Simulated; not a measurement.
**LiF (Fm-3m): Sr_Li, q = −1**

Wanted: the geometry of Sr_Li at charge −1 in LiF (Fm-3m), and the states that it brings. We take a cell of 54 host atoms with 1 Li taken out and 1 Sr put in.

Method: plane-wave PAW DFT, PBEsol; relaxation and single points of a defect supercell at fixed charge in a uniform background.

### Step 1. The structure

The cell holds 54 atoms: 26 Li, 27 F and 1 Sr. Its edges and angles: a = 8.499 Å, b = 8.499 Å, c = 8.499 Å, α = 60.0°, β = 60.0°, γ = 60.0°. It derives from LiF (space group Fm-3m). Nearest the centre at fractional (0.667, 0.667, 0.333): Sr51 at 0.00 Å, F28 at 2.00 Å, F34 at 2.00 Å, F32 at 2.00 Å, F44 at 2.00 Å, F46 at 2.00 Å, F50 at 2.00 Å, Li13 at 2.83 Å. The cell carries charge −1.

As a file:

```xyz
54
Lattice="0.0000 6.0099 6.0099 6.0099 0.0000 6.0099 6.0099 6.0099 0.0000" Properties=species:S:1:pos:R:3 pbc="T T T"
Li    0.0000    0.0000    0.0000
F     2.0033    2.0033    2.0033
Li    2.0033    2.0033    0.0000
F     4.0066    4.0066    2.0033
Li    4.0066    4.0066    0.0000
F     6.0099    6.0099    2.0033
Li    2.0033    0.0000    2.0033
F     4.0066    2.0033    4.0066
Li    4.0066    2.0033    2.0033
F     6.0099    4.0066    4.0066
Li    6.0099    4.0066    2.0033
F     8.0132    6.0099    4.0066
Li    4.0066    0.0000    4.0066
F     6.0099    2.0033    6.0099
Li    6.0099    2.0033    4.0066
F     8.0132    4.0066    6.0099
Li    8.0132    4.0066    4.0066
F    10.0165    6.0099    6.0099
Li    0.0000    2.0033    2.0033
F     2.0033    4.0066    4.0066
Li    2.0033    4.0066    2.0033
F     4.0066    6.0099    4.0066
Li    4.0066    6.0099    2.0033
F     6.0099    8.0132    4.0066
Li    2.0033    2.0033    4.0066
F     4.0066    4.0066    6.0099
Li    4.0066    4.0066    4.0066
F     6.0099    6.0099    6.0099
Li    6.0099    6.0099    4.0066
F     8.0132    8.0132    6.0099
Li    4.0066    2.0033    6.0099
F     6.0099    4.0066    8.0132
Li    6.0099    4.0066    6.0099
F     8.0132    6.0099    8.0132
Li    8.0132    6.0099    6.0099
F    10.0165    8.0132    8.0132
Li    0.0000    4.0066    4.0066
F     2.0033    6.0099    6.0099
Li    2.0033    6.0099    4.0066
F     4.0066    8.0132    6.0099
Li    4.0066    8.0132    4.0066
F     6.0099   10.0165    6.0099
Li    2.0033    4.0066    6.0099
F     4.0066    6.0099    8.0132
Li    4.0066    6.0099    6.0099
F     6.0099    8.0132    8.0132
Li    6.0099    8.0132    6.0099
F     8.0132   10.0165    8.0132
Li    4.0066    4.0066    8.0132
F     6.0099    6.0099   10.0165
Sr    6.0099    6.0099    8.0132
F     8.0132    8.0132   10.0165
Li    8.0132    8.0132    8.0132
F    10.0165   10.0165   10.0165
```

Screening for the image-charge correction: ε∞ = 2.09, ε0 = 9.46, from a response run on this crystal (DFPT, PBEsol) at that run's own cell.

The cell's shortest repeat is 8.5 Å.

### Step 2. Geometry, PBEsol

Each atom starts 0.05 Å or so off its site in a random direction: a symmetric start keeps its symmetry, and would miss off-centre moves and Jahn–Teller distortions. Forces are taken at one point at (¼, ¼, ¼). The cell holds 1 electron more than the neutral one, with a uniform background that keeps it neutral on the whole.

qm1.relax/input.yaml

```yaml
crystal:
  lattice:
    - [0.0, 2.00329385, 2.00329385]
    - [2.00329385, 0.0, 2.00329385]
    - [2.00329385, 2.00329385, 0.0]
  atoms:
    - { symbol: Li, position: [0.0, 0.0, 0.0] }
    - { symbol: F, position: [0.5, 0.5, 0.5] }
  supercell: [3, 3, 3]
  defects: [{ substitution: { at: 50, symbol: Sr } }]
total_charge: -1
basis:
  ecutwfc: 420
  xc_grid: 2
hamiltonian:
  xc: pbesol
  pseudopotentials: { kind: paw, paw: { folder: soft_1 }, xc_functional: pbe }
kpoints:
  mp_grid: { grid: [1, 1, 1], shift: [0.25, 0.25, 0.25] }
scf:
  occupations: { method: fixed }
  max_iter: 100
output:
  forces: true
  charged_corrections: { epsilon: 2.09, static_epsilon: 9.46 }
relax:
  f_tol: 0.02
  max_steps: 80
  random_displacement: { amplitude: 0.05, seed: 3423 }
checkpoint:
  write: "../qm1.relax.run"
  compress: false
  write_wavefunctions: true
  write_every: 100000
```

Run with:

```bash
$ dft run input.yaml --threads 4 --pin off --max-ram 7536MiB --backend cpu --events-out ev --progress --plain --runs-dir out
```

Numbers of over 12 decimals in the logs are rounded to 6 here.

Output:

```text
[... repeated set-up lines and file paths are left out, and long positions are rounded to six places ...]
Engine: dft, aarch64-unknown-linux-gnu
Pseudopotentials: kind: paw
Pseudopotential: Li, paw, valence charge 3, recommended cutoff 420 eV (normal), soft_1/Li.paw
Pseudopotential: F, paw, valence charge 7, recommended cutoff 420 eV (normal), soft_1/F.paw
Pseudopotential: Sr, paw, valence charge 10, recommended cutoff 420 eV (normal), soft_1/Sr.paw
Functional definition: PBEsol
  exchange = pbesol_x
  correlation = pbesol_c
Crystal: 54 atoms, lattice volume = 434.138 Å³
Basis set: ecut = 420 eV, 8441 PW (Γ), exchange–correlation on 120×120×120 points (8 copies of the dense FFT grid, shifted against one another)
Bands: 193, of which v1, the nominal top of the filled ones, is band 139 counted from 1 (138 counted from 0)
Symmetry: 1 space group operations
k-points: 1
Non-local potential: Li, projectors of the file, l = 0: 3, l = 1: 2, l = 2: 1
Non-local potential: F, projectors of the file, l = 0: 2, l = 1: 2, l = 2: 1
Non-local potential: Sr, projectors of the file, l = 0: 3, l = 1: 2, l = 2: 2
PAW form: soft (Blöchl's): semilocal exchange-correlation on the pseudo side does not see the compensation charge
PAW frozen core: F, regenerated for the run's functional, and the local potential with it (the file was generated under x = pbe(κ = 0.804, μ = 0.219515), c = pbe(β = 0.066725))
PAW frozen core: Sr, regenerated for the run's functional, and the local potential with it (the file was generated under x = pbe(κ = 0.804, μ = 0.219515), c = pbe(β = 0.066725))
PAW one-centre angular grid: Li, 110 points (default); XC on 64 Gauss nodes
PAW one-centre angular grid: F, 110 points (default); XC on 64 Gauss nodes
PAW one-centre angular grid: Sr, 110 points (default); XC on 64 Gauss nodes
Initial density: superposition of atomic densities (chi_scale 0.1, normalization cell, long waves kept (reshape's long-wave potential 0.23 eV rms))
Initial wavefunctions: pseudopotential atomic-orbital guess
Functional: x = pbesol(κ = 0.804, μ = 0.123457), c = pbesol(β = 0.046)
SCF iter   1: F=—  HF=-30455.666665 eV  |F-HF|=—  |Δ(HF+E_count)|=         —  Δρ=9.33e-2  dr2=5.75e1  ethr=3.10e-3  ⟨swp⟩=6.0  Hψ=699  notcnv=0  defer=52
preconditioner: auto → Resta (q_TF=auto, 2.533 Å⁻¹)  ε∞=3.0  [insulator: Δε(μ)=0.129 eV  Ē_g=18.519 eV  n_scr=112 (ndim 8)  ℏωp=25.9 eV  f_vac=0.000  ε∞_Penn≈3.0]
SCF iter   2: F=—  HF=-30445.126822 eV  |F-HF|=—  |Δ(HF+E_count)|=    1.05e1  Δρ=3.84e-2  dr2=3.20e0  ethr=3.10e-3  ⟨swp⟩=4.0  Hψ=618  notcnv=0  defer=51
SCF iter   3: F=—  HF=-30445.263513 eV  |F-HF|=—  |Δ(HF+E_count)|=   1.37e-1  Δρ=1.80e-2  dr2=8.41e-1  ethr=1.15e-3  ⟨swp⟩=3.0  Hψ=320  notcnv=0  defer=48
SCF iter   4: F=—  HF=-30445.338464 eV  |F-HF|=—  |Δ(HF+E_count)|=   7.50e-2  Δρ=5.62e-3  dr2=8.78e-2  ethr=3.02e-4  ⟨swp⟩=2.0  Hψ=316  notcnv=0  defer=52
SCF iter   5: F=—  HF=-30445.328545 eV  |F-HF|=—  |Δ(HF+E_count)|=   9.92e-3  Δρ=1.26e-3  dr2=3.67e-3  ethr=3.16e-5  ⟨swp⟩=4.0  Hψ=263  notcnv=0  defer=52
SCF iter   6: F=—  HF=-30445.331783 eV  |F-HF|=—  |Δ(HF+E_count)|=   3.24e-3  Δρ=8.07e-4  dr2=1.35e-3  ethr=1.32e-6  ⟨swp⟩=2.0  Hψ=308  notcnv=0  defer=52
SCF iter   7: F=—  HF=-30445.331565 eV  |F-HF|=—  |Δ(HF+E_count)|=   2.17e-4  Δρ=8.02e-5  dr2=1.55e-5  ethr=4.84e-7  ⟨swp⟩=2.0  Hψ=261  notcnv=0  defer=52
SCF iter   8: F=-30445.331588 eV  HF=-30445.331588 eV  |F-HF|=1.75e-8  |Δ(HF+E_count)|=   2.23e-5  Δρ=2.26e-5  dr2=1.26e-6  ethr=3.60e-9  ⟨swp⟩=4.0  Hψ=557  notcnv=0
SCF 1 converged in 8 iterations: F = -30445.331588 eV  dr2 = 1.26e-6
  greatest PAW one-centre occupation: 1.000 electrons in one spin orbital (limit 2), on the Li atom at site 8 (counted from 0), in its partial waves of l = 0
relax step   1: F+E_penalty+E_count = -30445.33158773 eV  Δ(F+E_penalty+E_count) = +0.000e0 eV  max|allowed force component| = 5.979e0 eV/Å  Δτ_max = 0.0000 Å  (8 SCF iters, dr2 threshold 1.00e-5 eV, accepted)
[... the SCF cycles and remarks between the steps are left out from here to the last step ...]
relax step   2: F+E_penalty+E_count = -30449.06562479 eV  Δ(F+E_penalty+E_count) = -3.734e0 eV  max|allowed force component| = 1.542e0 eV/Å  Δτ_max = 0.1979 Å  (5 SCF iters, dr2 threshold 1.00e-4 eV, accepted)
relax step   3: F+E_penalty+E_count = -30449.94401214 eV  Δ(F+E_penalty+E_count) = -8.784e-1 eV  max|allowed force component| = 3.598e-1 eV/Å  Δτ_max = 0.2000 Å  (7 SCF iters, dr2 threshold 1.00e-4 eV, accepted)
relax step   4: F+E_penalty+E_count = -30450.08733246 eV  Δ(F+E_penalty+E_count) = -1.433e-1 eV  max|allowed force component| = 3.671e-1 eV/Å  Δτ_max = 0.2000 Å  (7 SCF iters, dr2 threshold 8.09e-6 eV, accepted)
relax step   5: F+E_penalty+E_count = -30450.26024855 eV  Δ(F+E_penalty+E_count) = -1.729e-1 eV  max|allowed force component| = 2.511e-1 eV/Å  Δτ_max = 0.0767 Å  (6 SCF iters, dr2 threshold 8.42e-6 eV, accepted)
relax step   6: F+E_penalty+E_count = -30450.27423116 eV  Δ(F+E_penalty+E_count) = -1.398e-2 eV  max|allowed force component| = 3.526e-1 eV/Å  Δτ_max = 0.2000 Å  (7 SCF iters, dr2 threshold 2.95e-5 eV, accepted)
relax step   7: F+E_penalty+E_count = -30450.39469303 eV  Δ(F+E_penalty+E_count) = -1.205e-1 eV  max|allowed force component| = 1.887e-1 eV/Å  Δτ_max = 0.0766 Å  (5 SCF iters, dr2 threshold 5.82e-5 eV, accepted)
relax step   8: F+E_penalty+E_count = -30450.42376272 eV  Δ(F+E_penalty+E_count) = -2.907e-2 eV  max|allowed force component| = 9.958e-2 eV/Å  Δτ_max = 0.0524 Å  (5 SCF iters, dr2 threshold 1.02e-5 eV, accepted)
relax step   9: F+E_penalty+E_count = -30450.43707534 eV  Δ(F+E_penalty+E_count) = -1.331e-2 eV  max|allowed force component| = 9.200e-2 eV/Å  Δτ_max = 0.0848 Å  (6 SCF iters, dr2 threshold 2.76e-6 eV, accepted)
relax step  10: F+E_penalty+E_count = -30450.44251061 eV  Δ(F+E_penalty+E_count) = -5.435e-3 eV  max|allowed force component| = 2.891e-2 eV/Å  Δτ_max = 0.0214 Å  (5 SCF iters, dr2 threshold 2.36e-6 eV, accepted)
SCF iter   1: F=—  HF=-30450.442637 eV  |F-HF|=—  |Δ(HF+E_count)|=         —  Δρ=5.47e-4  dr2=6.17e-4  ethr=1.91e-6  ⟨swp⟩=5.0  Hψ=340  notcnv=0  defer=52
SCF iter   2: F=—  HF=-30450.442723 eV  |F-HF|=—  |Δ(HF+E_count)|=   8.68e-5  Δρ=2.87e-4  dr2=1.42e-4  ethr=2.22e-7  ⟨swp⟩=2.0  Hψ=202  notcnv=0  defer=52
SCF iter   3: F=—  HF=-30450.442776 eV  |F-HF|=—  |Δ(HF+E_count)|=   5.26e-5  Δρ=9.83e-5  dr2=3.61e-5  ethr=5.12e-8  ⟨swp⟩=2.0  Hψ=228  notcnv=0  defer=50
SCF iter   4: F=—  HF=-30450.443319 eV  |F-HF|=—  |Δ(HF+E_count)|=   5.43e-4  Δρ=2.26e-5  dr2=1.45e-6  ethr=1.30e-8  ⟨swp⟩=2.0  Hψ=231  notcnv=0  defer=50
SCF iter   5: F=—  HF=-30450.443319 eV  |F-HF|=—  |Δ(HF+E_count)|=   3.59e-8  Δρ=9.57e-6  dr2=2.10e-7  ethr=5.20e-10  ⟨swp⟩=2.0  Hψ=235  notcnv=0  defer=50
SCF iter   6: F=-30450.443319 eV  HF=-30450.443319 eV  |F-HF|=2.24e-9  |Δ(HF+E_count)|=   1.11e-7  Δρ=2.95e-6  dr2=2.34e-8  ethr=3.60e-11  ⟨swp⟩=4.0  Hψ=560  notcnv=0
SCF 11 converged in 6 iterations: F = -30450.443319 eV  dr2 = 2.34e-8
relax step  11: F+E_penalty+E_count = -30450.44331888 eV  Δ(F+E_penalty+E_count) = -8.083e-4 eV  max|allowed force component| = 9.912e-3 eV/Å  Δτ_max = 0.0059 Å  (6 SCF iters, accepted)
NSCF: frozen V_eff on 1 k-points
the band table was solved once a step of the walk had ended and its energy, with any forces and stress, was formed, with the checks that follow a solve (955 applications of the Hamiltonian). They found nothing against the state; [...]
SCF converged after 6 iterations
Free energy (F): -30450.443319 eV
Harris-Foulkes:  -30450.443319 eV  (|F-HF|=2.24e-9)
Internal energy: -30450.443319 eV  (E = F + TS)
E sigma→0 (E₀):  -30450.443319 eV
Fermi energy:    9.891630 eV
--- Per-component energies (eV) ---
  E_band       = -2989.123207
  E_kinetic    = 6086.334989
  E_local      = -17884.847530  (includes V_loc(G=0)·N_el)
  E_nonlocal   = 2102.141680
  E_hartree    = 6156.609600
  E_xc         = -2499.611793
  E_vxc        = -3160.930383  (∫ρ·V_xc dr)
  E_paw        = -8586.781624  (= ΣΔE_a)
  E_vpaw       = -2445.068788  (= ΣTr[D̂ρ^β])
  E_aug_tail   = 0.025777  (compensation charges beyond the density's cutoff)
  E_ewald      = -15825.594717
  E_core_change = 1.280300  (= ΣΔE_core)
  E_smearing   = -0.000000  (= −TS)
  E_closure    = 0.000000  (closes the sum)
  E_deformation_potential = -16.648521  (in the stress; not in F)
  Σ components = -30450.443319   (vs F -30450.443319, Δ=0.00e0)
--- Forces (eV/Å), atoms counted from 1 ---
  atom   1  Li     0.00292307    -0.00317680     0.00007390
  atom   2  F     -0.00301215    -0.00592408    -0.00084003
  [... 25 atoms left out ...]
  atom  28  F      0.00373292    -0.00539677     0.00230601
  [... 3 atoms left out ...]
  atom  32  F     -0.00110693    -0.00275115     0.00112534
  [... 1 atom left out ...]
  atom  34  F     -0.00203458     0.00543834     0.00407223
  atom  35  Li    -0.00136709     0.00112457    -0.00385852
  [... 8 atoms left out ...]
  atom  44  F     -0.00405474    -0.00991108    -0.00430615
  [... 1 atom left out ...]
  atom  46  F      0.00334043     0.00708561    -0.00277460
  atom  47  Li    -0.00709616     0.00038175    -0.00013029
  [... 2 atoms left out ...]
  atom  50  F     -0.00631757     0.00705270     0.00252111
  atom  51  Sr    -0.00591679     0.00660188     0.00217572
  [... 1 atom left out ...]
  atom  53  Li    -0.00050932    -0.00000819     0.00065780
  [... 1 atom left out ...]
  max |Σ_I F_I| component: 4.73e-5 eV/Å
--- Charged-cell corrections in eV (Makov–Payne, q = -1.000 e, ε = 9.460) ---
  F (periodic)     = -30450.443319  (uncorrected; the corrections below are reported, never added to it)
  E_corr1          = +0.290309  (monopole, q²α_M/2εL)
  F Makov-Payne    = -30450.153010  (F + E_corr1; no measured alignment; for a localised charge, not one spread in a band: unchecked)
  no potential alignment in this run, which stands beside a crystal: run the host's input off dft write-host-input, and read the two finished runs by dft place-levels (neither reads a slab, a wire or a sheet, whose cell leaves a vacuum)
--- Band table (eV) ---
  k-point 0: bands = ["-38.8005", "-38.7988", "-38.5265", "-38.4985", [... 185 left out ...] "18.9767", "19.2524", "19.2729", "19.3677"]
--- Relaxed structure (11 steps of the walk, 11 accepted, 0 SCFs on fresh bases) ---
  F+E_penalty+E_count = -30450.44331888 eV   max|allowed force component| = 9.912e-3 eV/Å
  atoms:
    - { symbol: Li, position: [0.001687, 0.004815, -0.002807] }
    - { symbol: F, position: [0.166058, 0.166974, 0.165781] }
    [... 25 atoms left out ...]
    - { symbol: F, position: [0.512848, 0.441251, 0.522082] }
    [... 3 atoms left out ...]
    - { symbol: F, position: [0.511962, 0.855718, 0.107991] }
    [... 1 atom left out ...]
    - { symbol: F, position: [0.515695, 0.857240, 0.523589] }
    - { symbol: Li, position: [0.314775, 0.671542, 0.677347] }
    [... 8 atoms left out ...]
    - { symbol: F, position: [0.817493, 0.477008, 0.144258] }
    [... 1 atom left out ...]
    - { symbol: F, position: [0.820780, 0.478848, 0.558398] }
    - { symbol: Li, position: [0.665810, 0.320623, 0.680992] }
    [... 2 atoms left out ...]
    - { symbol: F, position: [0.819150, 0.893633, 0.145117] }
    - { symbol: Sr, position: [0.665518, 0.667859, 0.333667] }
    [... 1 atom left out ...]
    - { symbol: Li, position: [0.666222, 0.667167, 0.681477] }
    [... 1 atom left out ...]
```

Wall time 38 s (4 threads of Arm Neoverse V1, shared host); peak memory 0.81 GiB; 2.3 min of CPU time.

Step by step:

```csv
step,energy less that of the first step (eV),largest force component (eV/Å)
1,0.0000,5.9789
2,-3.7340,1.5416
3,-4.6124,0.3598
4,-4.7557,0.3671
5,-4.9287,0.2511
6,-4.9426,0.3526
7,-5.0631,0.1887
8,-5.0922,0.0996
9,-5.1055,0.0920
10,-5.1109,0.0289
11,-5.1117,0.0099
```

The atoms that moved most (Å, from the sites as typed, ahead of the random displacement, the mean shift of all atoms taken out):

| atom | dx | dy | dz | length |
| --- | --- | --- | --- | --- |
| F34 | 0.280 | 0.238 | 0.238 | 0.438 |
| F44 | -0.278 | -0.228 | -0.233 | 0.429 |
| F50 | 0.227 | -0.213 | 0.277 | 0.417 |
| F28 | -0.226 | 0.212 | -0.276 | 0.415 |
| F32 | -0.224 | -0.279 | 0.207 | 0.413 |
| F46 | 0.218 | 0.278 | -0.202 | 0.407 |
| F16 | 0.124 | -0.129 | -0.135 | 0.224 |
| F8 | -0.122 | 0.126 | 0.131 | 0.219 |

The largest force component ends at 0.0099 eV/Å, within the tolerance of 0.02 eV/Å. The energy fell by 5.11 eV, counted from the randomly displaced start.

Neighbours of Sr51 at the end:

| atom | distance (Å) |
| --- | --- |
| F32 | 2.300 |
| F50 | 2.301 |
| F28 | 2.301 |
| F46 | 2.303 |
| F34 | 2.305 |
| F44 | 2.308 |
| Li33 | 2.937 |
| Li15 | 2.940 |
| Li37 | 2.949 |
| Li21 | 2.950 |
| Li35 | 2.951 |
| Li47 | 2.952 |
| Li9 | 2.953 |
| Li39 | 2.955 |
| Li49 | 2.956 |
| Li13 | 2.956 |

(Part 1 of 2 ends here.)

[Logs are printed without paths, hosts, clocks, repeated set-up lines and the standing remarks that a program may print on its own settings, such as how far it seeks lower states.]

[Hosts, paths, dates, database ids (printed as entryN), source tags and the programs' standing remarks are cut or masked in the printed files.]

[A defect's name tells the site on which it was built; relaxed atoms can leave that site.]

[For some hosts the program warned that the k-mesh of the response run may be too coarse for force constants and the static dielectric constant; such warnings are not shown here.]
